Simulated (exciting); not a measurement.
# Electron–core-hole interaction in the Ba L₃ spectrum of Ba2ZrO4, part 2 of 2

Wanted: the near-edge spectrum and the bound core excitons at the Ba L₃ edge of Ba2ZrO4.

exciting sodium; X-ray absorption, core-level Bethe-Salpeter equation, exchange and statically screened direct term, Tamm-Dancoff, all-electron LAPW+lo LDA.

So far. Step 5 (Independent particles): Maxima (height): 5.6 eV (0.74) and 21.5 eV (0.38). Against the singlet run the r.m.s. difference is 65 %. Moving the earlier curve by +4.0 eV leaves 21 %. The highest maximum lies at 5.6 eV (0.74), against 1.5 eV (1.00). Step 6 (Exchange alone): Maxima (height): 5.6 eV (0.74) and 21.5 eV (0.38). The spectrum is that of the independent-particle run within 1 %.

### 7. Ground state with other settings

Level of this step: all-electron LAPW+lo DFT, LDA, ZORA valence, Dirac core, self-consistent field (exciting).

In this try the input is made faulty on purpose, to show what that does.

Contents of input.xml:

```
<input>
  <title>Ba2ZrO4</title>
  <structure speciespath="." autormt="false" epslat="1.0e-5">
    <crystal>
      <basevect>-3.9726767448 3.9726767448 12.8378544253</basevect>
      <basevect>3.9726767448 -3.9726767448 12.8378544253</basevect>
      <basevect>3.9726767448 3.9726767448 -12.8378544253</basevect>
    </crystal>
    <species speciesfile="Ba.xml" rmt="2.457">
      <atom coord="0.6476000000 0.6476000000 0.0000000000"/>
      <atom coord="0.3524000000 0.3524000000 0.0000000000"/>
    </species>
    <species speciesfile="Zr.xml" rmt="2.234">
      <atom coord="0.0000000000 0.0000000000 0.0000000000"/>
    </species>
    <species speciesfile="O.xml" rmt="1.620">
      <atom coord="0.0000000000 0.5000000000 0.5000000000"/>
      <atom coord="0.5000000000 0.0000000000 0.5000000000"/>
      <atom coord="0.8280000000 0.8280000000 0.0000000000"/>
      <atom coord="0.1720000000 0.1720000000 0.0000000000"/>
    </species>
  </structure>
  <groundstate do="fromscratch" xctype="LDA_PW" ngridk="3 3 4" rgkmax="6.5" gmaxvr="14" nempty="8" swidth="0.001" maxscl="3" epsengy="1e-5"/>
</input>
```

Contents of SPECIES.xml, added lines:

```
<lo l="L">  <!-- L = 0, 1, 2, and 3 from Cs on -->
  <wf matchingOrder="0" trialEnergy="0.1500" searchE="false"/>
  <wf matchingOrder="1" trialEnergy="0.1500" searchE="false"/>
  <wf matchingOrder="0" trialEnergy="0.9000" searchE="false"/>
</lo>
```

Started as:

```bash
> OMP_NUM_THREADS=1 mpirun -n 4 exciting
```

Numbers of over 12 decimals in the logs are rounded to 6 here.

What it wrote:

```text
EXCITING SODIUM started
********************************************************************************
* Ground-state run starting from atomic densities                              *
********************************************************************************
+ Starting initialization                                                      +
[... lattice and species ...]
 Spin treatment                             :    spin-unpolarised
 Number of Bravais lattice symmetries       :      16
 Number of crystal symmetries               :      16
 k-point grid                               :       3    3    4
 Total number of k-points                   :      14
 k-point set is reduced with crystal symmetries
 R^MT_min * |G+k|_max (rgkmax)              :       6.50000000
 Species with R^MT_min                      :       3 (O)
 Maximum |G+k| for APW functions            :       4.01234568
 Maximum |G| for potential and density      :      14.00000000
 G-vector grid sizes                        :      64    64    64
 Total number of G-vectors                  :   37497
 Maximum angular momentum used for
     APW functions                          :       8
     computing H and O matrix elements      :       8
     potential and density                  :       8
     inner part of muffin-tin               :       2
 Total nuclear charge                       :    -184.00000000
 Total electronic charge                    :     184.00000000
 Total core charge                          :     108.00000000
 Total valence charge                       :      76.00000000
 Number of empty states                     :       8
 Total number of valence states             :      47
 Maximum Hamiltonian size                   :    1029
 Maximum number of plane-waves              :     893
 Total number of local-orbitals             :     136
 Exchange-correlation type                  :       3
     Perdew-Wang, Phys. Rev. B 45, 13244 (1992)
 Smearing scheme                            :    Gaussian
 Smearing width                             :       0.00100000
 Using multisecant Broyden potential mixing
+ Ending initialization                                                        +
********************************************************************************
* Groundstate module started                                                   *
********************************************************************************
 Output level for this task is set to normal
+ Self-consistent loop started                                                 +
 Density and potential initialised from atomic data
+ SCF iteration number :    1                                                  +
 Total energy                               :    -20151.74334461
 _______________________________________________________________
[...]
Exchange energy                            :      -510.21268072
 Correlation energy                         :       -16.78695357
 DOS at Fermi energy (states/Ha/cell)       :         0.00000000
 Electron charges :
     core                                   :       108.00000000
     core leakage                           :         0.00016063
     valence                                :        76.00000000
     interstitial                           :        12.35351303
     charge in muffin-tin spheres :
                  atom     1    Ba          :        52.91550256
                  atom     2    Ba          :        52.91550256
                  atom     3    Zr          :        36.84054572
[...]
total charge in muffin-tins            :       171.64648697
     total charge                           :       184.00000000
 Estimated fundamental gap                  :         0.10208651
        valence-band maximum at   11      0.0000  0.0000  0.5000
     conduction-band minimum at    1      0.0000  0.0000  0.0000
 RMS change in effective potential (target) :  0.670650E-01  ( 0.100000E-05)
 Absolute change in total energy   (target) :   9.27101      ( 0.100000E-04)
 Charge distance                   (target) :  0.231274E-01  ( 0.100000E-04)
+ Reached self-consistent loops maximum :    3                                 +
 Total energy                               :    -20162.47105963
 _______________________________________________________________
 Fermi energy                               :         0.25274435
 Kinetic energy                             :     21368.60228386
 Coulomb energy                             :    -41004.19457081
 Exchange energy                            :      -510.09748367
 Correlation energy                         :       -16.78128901
 DOS at Fermi energy (states/Ha/cell)       :         0.00000000
 Electron charges :
     core                                   :       108.00000000
     core leakage                           :         0.00016025
     valence                                :        76.00000000
     interstitial                           :        12.53497257
     charge in muffin-tin spheres :
                  atom     1    Ba          :        52.94127755
                  atom     2    Ba          :        52.94127755
                  atom     3    Zr          :        36.94427529
[...]
atom     6     O          :         7.10641772
                  atom     7     O          :         7.10641772
     total charge in muffin-tins            :       171.46502743
     total charge                           :       184.00000000
 Estimated fundamental gap                  :         0.09393037
        valence-band maximum at   11      0.0000  0.0000  0.5000
     conduction-band minimum at    1      0.0000  0.0000  0.0000
+ Self-consistent loop stopped                                                 +
 STATE.OUT is written
********************************************************************************
* Groundstate module stopped                                                   *
********************************************************************************
 Total time spent (seconds)                 :        32.46
- CAUTION! Warnings have been written in file WARNING.OUT !                    -
| EXCITING SODIUM stopped                                                      =
```

Run time: 34 s. Hardware: 4 MPI ranks of Arm Neoverse V1, shared host.

No converged result was reached; the numbers in the log don't describe the system.

The fault put into the input: the self-consistent loop is cut at three steps.

### 8. The levels of theory side by side

```tsv
level	curve passes 0.15 (eV)	highest maximum (eV)	its height
IP	0.4	5.6	0.74
RPA	0.4	5.6	0.74
singlet	-3.3	1.5	1.00
```

```tsv
E (eV)	IP	RPA	singlet
-11.0	0.02	0.02	0.03
-10.0	0.02	0.02	0.03
-9.0	0.02	0.02	0.04
-8.0	0.02	0.02	0.04
-7.0	0.03	0.03	0.05
-6.0	0.03	0.03	0.07
-5.0	0.03	0.03	0.09
-4.0	0.04	0.04	0.12
-3.0	0.05	0.05	0.17
-2.0	0.07	0.07	0.27
-1.0	0.09	0.09	0.45
0.0	0.13	0.13	0.72
1.0	0.19	0.19	0.96
2.0	0.28	0.28	0.97
3.0	0.42	0.42	0.78
4.0	0.59	0.59	0.60
5.0	0.72	0.72	0.47
6.0	0.74	0.74	0.39
7.0	0.65	0.65	0.33
8.0	0.55	0.55	0.28
9.0	0.45	0.45	0.25
10.0	0.37	0.37	0.24
11.0	0.33	0.33	0.25
12.0	0.32	0.32	0.26
13.0	0.32	0.32	0.26
14.0	0.32	0.32	0.26
15.0	0.33	0.33	0.26
16.0	0.33	0.33	0.27
17.0	0.32	0.32	0.27
18.0	0.33	0.33	0.28
19.0	0.34	0.34	0.29
20.0	0.36	0.36	0.29
21.0	0.38	0.38	0.27
22.0	0.38	0.38	0.24
23.0	0.36	0.36	0.22
24.0	0.34	0.34	0.20
```

### 9. Summary of results

| Property | Result |
| --- | --- |
| absorber and edge | Ba L₃, atom 1 |
| surroundings | 1 O at 2.45 Å, 4 O at 2.91 Å and 4 O at 2.99 Å (9-fold, site symmetry 4mm) |
| first bright state | -0.26 eV from the Kohn–Sham onset, on this mesh |
| highest maximum | 1.5 eV |
| cost of the BSE run | 21 min on 4 MPI ranks of Arm Neoverse V1, shared host; the last task ran on as many threads |

Is a core exciton bound? Undecided on this mesh: the first bright state (over 5 % of the brightest) lies at -0.26 eV from the Kohn–Sham onset and at -0.60 eV from the lowest bare transition of its own mesh; weaker or dark states reach down to -5.36 eV. Exchange alone changes the independent-particle spectrum by 0.0 % r.m.s. A mesh of 12 points doesn't converge binding energies, and fine structure above the first lines is partly noise of the mesh. The kernel cutoff is low for a compact core orbital, so the effect of exchange is a lower bound. The zero comes from the unshifted 3×3×4 ground-state mesh; it is exact only where the band minimum lies on that mesh. The conduction states carry no spin here, so the exchange coupling to the spinor core hole is only partly held. This core level is treated alone, with no coupling to its spin–orbit partner. The Kohn–Sham onset, 5151 eV, is no photon energy (tabulated edge of the element: 5247 eV): the scale needs a rigid shift. Bands and screening come from semilocal DFT, whose small gap overscreens. Vibrations and energy-dependent lifetimes are left out. The structure is a published determination, not relaxed.

[Banner, clock and machine lines of the logs are left out without a mark of their own.]

[Logs are printed without paths, hosts, clocks, repeated set-up lines and the standing remarks that a program may print on its own settings, such as how far it seeks lower states.]

[Hosts, paths, dates, database ids (printed as entryN), source tags and the programs' standing remarks are cut or masked in the printed files.]
